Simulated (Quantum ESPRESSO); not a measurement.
# The (111) face of fcc Sr (6-atom slab): surface electronic structure, part 8 of 8

Wanted: the bands by layer, the work function or ionisation potential, and valence spectra of the (111) face of fcc Sr (6-atom slab).

Quantum ESPRESSO 7.5; DFT, PBE, plane waves, ultrasoft GBRV pseudopotentials, scalar-relativistic (the session's first sound run).

So far, work function, upper face (eV): step 7 (planar potential and vacuum level) 2.58; step 10 (with spin–orbit coupling: planar potential) 2.58.

## 11. With spin–orbit coupling

Level of this step: DFT, PBE, plane waves, norm-conserving PseudoDojo pseudopotentials, with spin-orbit coupling (Quantum ESPRESSO).

Spin–orbit coupling splits and shifts levels of heavy atoms, so the bands are solved again with spinors.

bands.in reads:

```
&control
  calculation = 'bands'
  prefix = 'pes'
  outdir = './tmp'
  pseudo_dir = './pp'
  verbosity = 'high'
/
&system
  ibrav = 0
  nat = 6
  ntyp = 1
  ecutwfc = 68.0
  ecutrho = 272.0
  occupations = 'smearing'
  nbnd = 96
  smearing = 'fd'
  degauss = 0.00367
  noncolin = .true.
  lspinorb = .true.
/
&electrons
  conv_thr = 3.6e-08
  mixing_beta = 0.3
  electron_maxstep = 120
  mixing_mode = 'local-TF'
  diago_full_acc = .true.
/
ATOMIC_SPECIES
Sr 87.6200 Sr.upf
CELL_PARAMETERS angstrom
 4.302532440 0.000000000 0.000000000
 2.151266220 3.726100660 0.000000000
 0.000000000 0.000000000 33.565015060
ATOMIC_POSITIONS crystal
Sr 0.000000000 0.000000000 0.755636140
Sr 0.333333330 0.333333330 0.655598140
Sr 0.666666670 0.666666670 0.552331320
Sr 1.000000000 0.000000000 0.447668680
Sr 0.333333330 0.333333330 0.344401860
Sr 0.666666670 0.666666670 0.244363860
K_POINTS crystal
61
 0.66666667 0.33333333 0.00000000 1
 0.63333333 0.31666667 0.00000000 1
 0.60000000 0.30000000 0.00000000 1
 0.56666667 0.28333333 0.00000000 1
 0.53333333 0.26666667 0.00000000 1
 0.50000000 0.25000000 0.00000000 1
 ! [... 53 more points ...]
 0.65833333 0.31666667 0.00000000 1
 0.66666667 0.33333333 0.00000000 1
```

Launch:

```
OMP_NUM_THREADS=1 mpirun -n 4 pw.x -nk 4 -in bands.in > bands.out
```

What it wrote:

```text
[banner, memory and clock lines left out]
Program PWSCF v.7.5 starts

          URL

     Atomic positions and unit cell read from directory:
     ./tmp/pes.save/

     Message from routine setup:
     using ibrav=0 with symmetry is DISCOURAGED, use correct ibrav instead

     G-vector sticks info

     bravais-lattice index     =            0
     lattice parameter (alat)  =       8.1306  a.u.
     unit-cell volume          =    3631.3005 (a.u.)^3
     number of atoms/cell      =            6
     number of atomic types    =            1
     number of electrons       =        60.00
     number of Kohn-Sham states=           96
     kinetic-energy cutoff     =      68.0000  Ry
     charge density cutoff     =     272.0000  Ry
     Exchange-correlation= PBE
                           (   1   4   3   4   0   0   0)
     Non magnetic calculation with spin-orbit

     celldm(1)=   8.130608  celldm(2)=   0.000000  celldm(3)=   0.000000
     celldm(4)=   0.000000  celldm(5)=   0.000000  celldm(6)=   0.000000

     crystal axes: (cart. coord. in units of alat)
               a(1) = (   1.000000   0.000000   0.000000 )
               a(2) = (   0.500000   0.866025   0.000000 )
               a(3) = (   0.000000   0.000000   7.801223 )

     reciprocal axes: (cart. coord. in units 2 pi/alat)
               b(1) = (  1.000000 -0.577351  0.000000 )
               b(2) = (  0.000000  1.154701  0.000000 )
               b(3) = (  0.000000  0.000000  0.128185 )

     PseudoPot. # 1 for Sr read from file:
     ./pp/Sr.upf
     Pseudo is Norm-conserving + core correction, Zval = 10.0
     Generated using ONCVPSP code by D. R. Hamann
     Using radial grid of 1834 points, 10 beta functions with:
                l(1) =   0
                l(2) =   0
                l(3) =   1
[...]
l(9) =   2
               l(10) =   2

     atomic species   valence    mass     pseudopotential
     Sr               10.00    87.62000     Sr( 1.00)

     12 Sym. Ops., with inversion, found ( 6 have fractional translation)

                                    s                        frac. trans.

      isym =  1     identity

 cryst.   s( 1) = (     1          0          0      )
                  (     0          1          0      )
                  (     0          0          1      )

 cart.    s( 1) = (  1.0000000  0.0000000  0.0000000 )
                  (  0.0000000  1.0000000  0.0000000 )
[...]
isym =  2     180 deg rotation - cart. axis [1,0,0]

 cryst.   s( 2) = (     1          0          0      )    f =(  0.3333333 )
                  (     1         -1          0      )       (  0.3333333 )
                  (     0          0         -1      )       (  0.0000000 )

 cart.    s( 2) = (  1.0000000  0.0000000  0.0000000 )    f =(  0.5000000 )
                  (  0.0000000 -1.0000000  0.0000000 )       (  0.2886750 )
[...]
isym = 10     inv. 120 deg rotation - cryst. axis [0,0,-1]

 cryst.   s(10) = (     0          1          0      )    f =(  0.3333333 )
[...]
cart.    s(10) = (  0.5000000 -0.8660258  0.0000000 )    f =(  0.5000000 )
                  (  0.8660250  0.5000000  0.0000000 )       (  0.2886750 )
                  (  0.0000000  0.0000000 -1.0000000 )       (  0.0000000 )

      isym = 11     inv. 180 deg rotation - cryst. axis [0,1,0]

 cryst.   s(11) = (     0          1          0      )
[...]
cart.    s(11) = (  0.5000000  0.8660258  0.0000000 )
[...]
isym = 12     inv. 180 deg rotation - cryst. axis [1,1,0]

 cryst.   s(12) = (     1         -1          0      )
[...]
cart.    s(12) = (  0.5000000 -0.8660258  0.0000000 )
                  ( -0.8660250 -0.5000000  0.0000000 )
                  (  0.0000000  0.0000000  1.0000000 )

   Cartesian axes

     site n.     atom                  positions (alat units)
         1        Sr     tau(   1) = (   0.0000000   0.0000000   5.8948860  )
         2        Sr     tau(   2) = (   0.5000000   0.2886750   5.1144673  )
         3        Sr     tau(   3) = (   1.0000000   0.5773500   4.3088598  )
[...]
Crystallographic axes

     site n.     atom                  positions (cryst. coord.)
[...]
5        Sr     tau(   5) = (  0.3333333  0.3333333  0.3444019  )
         6        Sr     tau(   6) = (  0.6666667  0.6666667  0.2443639  )

     number of k points=    61  Fermi-Dirac smearing, width (Ry)=  0.0037
                       cart. coord. in units 2pi/alat
        k(    1) = (   0.6666667  -0.0000000   0.0000000), wk =   0.0163934
        k(    2) = (   0.6333333   0.0000000   0.0000000), wk =   0.0163934
        k(    3) = (   0.6000000   0.0000000   0.0000000), wk =   0.0163934
[...]
cryst. coord.
[...]
k(   60) = (   0.6583333   0.3166667   0.0000000), wk =   0.0163934
        k(   61) = (   0.6666667   0.3333333   0.0000000), wk =   0.0163934

     Dense  grid:   275157 G-vectors     FFT dimensions: (  45,  45, 360)

     Dynamical RAM for                 wfc:     100.74 MB

     Dynamical RAM for     wfc (w. buffer):     100.74 MB

     Dynamical RAM for           str. fact:       4.20 MB

     Dynamical RAM for           local pot:       0.00 MB

     Dynamical RAM for          nlocal pot:     107.03 MB

     Dynamical RAM for                qrad:       3.47 MB

     Dynamical RAM for          rho,v,vnew:     117.12 MB

     Dynamical RAM for           G-vectors:      17.84 MB

     Dynamical RAM for          h,s,v(r/c):       1.69 MB

     Dynamical RAM for          <psi|beta>:       0.60 MB

     Dynamical RAM for                 psi:     201.47 MB

     Dynamical RAM for                hpsi:     201.47 MB

     Dynamical RAM for      wfcinit/wfcrot:     151.32 MB

     The potential is recalculated from file :
     ./tmp/pes.save/charge-density

     Starting wfcs are   60 randomized atomic wfcs +   36 random wfcs

     Band Structure Calculation
     Davidson diagonalization with overlap

     Computing kpt #:     1  of    16 on this pool

     Computing kpt #:     2  of    16 on this pool

     Computing kpt #:     3  of    16 on this pool

     Computing kpt #:     4  of    16 on this pool

     Computing kpt #:     5  of    16 on this pool
```

It took 14 min on 4 MPI ranks of Intel Xeon Platinum 8488C (Sapphire Rapids), shared host.

The run was cut off at its time limit.

## 12. Outcome

* work function: 2.58 eV
* states held at the top: 0.60 eV at M (49 % on each face); 1.19 eV at K (39 % on each face); 1.23 eV at K (37 % on each face); 2.16 eV at Γ (37 % on each face)

What this shows: The Fermi level of the (111) face of fcc Sr (6-atom slab) lies 2.58 eV below the vacuum. 6 levels of weight over 0.3 between −3.0 and 2.6 eV at the labelled points keep to the outer layers (over 36 % in the top region, under 6 % in the middle), as surface states do (in so thin a slab a quantum-well level with a node in the middle can look the same); of these the nearest to the zero is at 0.60 eV (M), an empty state that only inverse or two-photon photoemission would see. Small or evenly spaced maxima in the DOS and spectra can be ripples of the k-mesh or the slab's few quantum-well levels.

[Logs are printed without paths, hosts, clocks, repeated set-up lines and the standing remarks that a program may print on its own settings, such as how far it seeks lower states.]

[Hosts, paths, dates, database ids (printed as entryN), source tags and the programs' standing remarks are cut or masked in the printed files.]

[Maps of the electrostatic potential energy from the unnamed code leave out the sawtooth potential of an applied field or a dipole correction, so their vacuum need not be flat; work functions include it.]
